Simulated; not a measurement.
# Effective band structure of ScB2 with a Sc vacancy, part 3 of 3

How much of the parent's band structure survives the defect in ScB2 with a Sc vacancy?

DFT, PBEsol, plane-wave PAW, default files, scalar-relativistic.

So far. Step 2 (The host crystal): At this lattice the functional leaves a pressure of -4.8 GPa, which narrows the bands against the functional's own equilibrium. Step 2 (The host crystal): The run ends at a pressure of -4.83 GPa.

## 4. Unfolding onto the small cell (continued)

Shapes are the site's partial DOS without matrix elements, which overweights lines from ligand s bands. The intensity by emission energy less the core level's binding energy, zero at the Fermi level; read off at these points; values in % of the unpolarised maximum:

```
emission energy less the core level's binding energy (eV)  Sc L-alpha     B K  B K, E along x  B K, E along y  B K, E along z
                                                    -28.0       0.274   0.911           0.750           0.749            1.23
                                                    -27.0        1.09    4.48            3.69            3.68            6.08
                                                    -26.0       0.411    1.29            1.10            1.10            1.67
                                                    -25.0       0.132   0.327           0.283           0.283           0.413
                                                    -24.0      0.0837   0.158           0.143           0.143           0.189
                                                    -23.0      0.0710   0.104          0.0996          0.0996           0.114
                                                    -22.0      0.0691  0.0827          0.0832          0.0832          0.0815
                                                    -21.0      0.0720  0.0739          0.0781          0.0782          0.0653
                                                    -20.0      0.0784  0.0719          0.0793          0.0794          0.0570
                                                    -19.0      0.0878  0.0745          0.0851          0.0852          0.0532
                                                    -18.0       0.101  0.0811          0.0953          0.0954          0.0525
                                                    -17.0       0.118  0.0920           0.111           0.111          0.0542
                                                    -16.0       0.142   0.109           0.134           0.134          0.0583
                                                    -15.0       0.177   0.134           0.168           0.169          0.0651
                                                    -14.0       0.229   0.175           0.224           0.224          0.0756
                                                    -13.0       0.318   0.247           0.324           0.324          0.0927
                                                    -12.0       0.509   0.420           0.566           0.563           0.129
                                                    -11.0        1.36    1.62            2.25            2.19           0.406
                                                    -10.0        4.60    6.36            8.99            9.04            1.05
                                                     -9.0        12.4    12.9            18.9            19.0           0.887
                                                     -8.0        20.8    17.6            25.9            26.1           0.750
                                                     -7.9        21.0    17.7            26.1            26.1           0.749
                                                     -7.0        12.2    12.8            18.7            18.8           0.808
                                                     -6.0        17.6    26.5            38.5            39.0            1.98
                                                     -5.0        18.5    27.4            33.9            33.7            14.7
                                                     -4.0        25.8    44.6            49.9            50.1            33.9
                                                     -3.0        41.5    62.9            66.9            66.9            54.9
                                                     -2.5        54.7    77.7            76.8            77.5            78.7
                                                     -2.4        57.3    79.8            77.4            77.7            84.4
                                                     -2.0        73.5    92.0            74.8            75.7             125
                                                     -1.7        88.9    99.7            68.7            68.6             162
                                                     -1.2        99.8    82.5            52.7            52.0             143
                                                     -1.0        99.4    70.9            47.1            47.5             118
                                                      0.0        53.6    16.3            9.71            9.75            27.0
                                                      1.0        2.91   0.870           0.716           0.714            1.16
```

Recipe: projected DOS times atomic cross section and asymmetry factor (unpolarised light, 90° from the beam), occupied states only, Fermi edge at 300 K, a Lorentzian width of 0.05 eV growing by 0.03 eV per eV of binding energy, and a resolution of 0.6 eV. Curves are cut 10 eV under the photon energy, above any shell that the free atom's threshold puts out of reach, or at the lower edge of the window: 11.2 eV at 21.2 eV, 25.8 eV at 40.8 eV, 28.9 eV at 600 eV, 28.9 eV at 1486.7 eV and 28.9 eV at 5414.7 eV. A star in tables and legends marks shells that hold the states left over by the projection (0.2 % of the filled ones), a stand-in for orbitals that the files don't project on. Matrix elements of the solid and inelastic losses aren't modelled, nor non-dipole terms, which matter above 3 keV.

How the area divides among the shells (%):

```
shell  21.2 eV  40.8 eV  600 eV  1486.7 eV  5414.7 eV
 B 2s     10.0     15.6     3.7        3.2        3.7
 B 2p     61.0     35.4     0.4        0.1        0.0
Sc 4s      0.2      0.4     0.5        0.9        2.9
Sc 3p      0.0      0.0    92.5       94.6       93.0
Sc 3d     28.7     48.5     2.9        1.1        0.3
```

States with weight above 0.08 nearest the zero at Γ of the zone, within the window kept, -9.0 to 3.9 eV (levels that the program groups as degenerate share a row):

```
E (eV)  weight, total
 -1.43           0.29
 -1.22           0.69
 -0.83           0.81
 -0.80           0.79
 -0.44           0.25
  0.20           0.65
  0.47           0.18
  1.12           0.16
  2.04           0.12
  3.59           0.19
```

States with weight above 0.08 nearest the zero at M of the zone, within the window kept, -9.0 to 3.9 eV (levels that the program groups as degenerate share a row):

```
E (eV)  weight, total
 -1.83           0.34
 -1.74           0.45
 -1.72           0.43
 -1.70           0.19
 -0.95           0.13
 -0.84           0.28
 -0.08           0.38
  0.19           0.35
  3.47           0.42
  3.68           0.30
```

States with weight above 0.08 nearest the zero at K of the zone, within the window kept, -9.0 to 3.9 eV (levels that the program groups as degenerate share a row):

```
E (eV)  weight, total
 -5.20           0.95
 -1.34           0.11
 -1.10           0.19
  0.08           0.75
  0.22           0.72
  1.92           0.11
  3.06           0.49
  3.26           0.30
  3.31           0.66
  3.72           0.09
```

States with weight above 0.08 nearest the zero at A of the zone, within the window kept, -9.0 to 3.9 eV (levels that the program groups as degenerate share a row):

```
E (eV)  weight, total
  0.68           0.98
  0.69           0.98
  1.38           0.20
  1.76           0.09
  2.05           0.77
  2.16           0.76
  2.73           0.78
  3.00           0.40
  3.33           0.13
  3.39           0.77
```

The largest force component on a free atom is 0.016 eV/Å, so the atoms are at rest for these settings too. At the Fermi level the DOS is 5.93 states/eV a cell, and on the broadened curves Sc 3d holds 60 % of the total there.

## 5. Summary of results

| Item | Value |
| --- | --- |
| least gap of the main run, on its meshes and path | under 0.05 eV or none |
| weight of the stored levels near the edges (6 eV each way at most) held by levels of under half a state | 42 %, in 16.6 levels a point |
| strongest listed peak within 13 eV of the zero, at 1486.7 eV | 9.4 eV binding, mostly B 2s |
| strongest listed peak within 13 eV of the zero, at 21.2 eV | 1.6 eV binding, mostly B 2p |
| Sc 3d centre of the filled part | -2.97 eV (1.8 states an atom) |

What this shows: In ScB2 with a Sc vacancy, 25 % of the unfolded weight of the stored levels near the edges (6 eV each way at most) lies in levels of weight 0.8 or more, which follow one band of the small cell, and 42 % in levels under 0.5; close or degenerate levels can share a band's weight without a visible splitting, and the cell has no clear gap on its mesh. At 21.2 eV the valence spectrum has its highest listed peaks within 10.8 eV at 1.6 eV (B 2p), 5.8 eV (B 2p) and 8.0 eV (mixed, B 2p leading). At 1486.7 eV the valence spectrum has its highest listed peaks within 13 eV at 1.6 eV (Sc 3d), 6.0 eV (B 2s), 8.1 eV (B 2s) and 9.4 eV (B 2s), and the deeper Sc 3p line at 26.9 eV is higher still (without the spin–orbit splitting that a measurement shows). The shell named is the one with most of the intensity, cross sections included, not always the one with most states there. Point labels of the unfolded spectra are those of the small cell's ideal zone; band tables of other cells use their own zones, and a strained cell shifts the points a little. One cell of 23 atoms and one direction of each star were sampled; over many such cells the split levels would merge into broadened bands.

Measured cost of the runs behind these results (PBEsol, cutoff 420 eV), all on 2 threads of Arm Neoverse V2, shared host:

| run | formula | atoms | k-mesh | wall time |
| --- | --- | --- | --- | --- |
| SCF | ScB2 | 3 | 12×12×6 | 0.92 s |
| relaxation of atoms | Sc7B16 | 23 | 6×6×6 | 1.7 min |
| SCF, states at listed k-points and DOS | Sc7B16 | 23 | 6×6×6 | 66 s |

[Logs are printed without paths, hosts, clocks, repeated set-up lines and the standing remarks that a program may print on its own settings, such as how far it seeks lower states.]

[Hosts, paths, dates, database ids (printed as entryN), source tags and the programs' standing remarks are cut or masked in the printed files.]

[Maps of the electrostatic potential energy from the program leave out the sawtooth potential of an applied field or a dipole correction, so their vacuum need not be flat; work functions include it.]
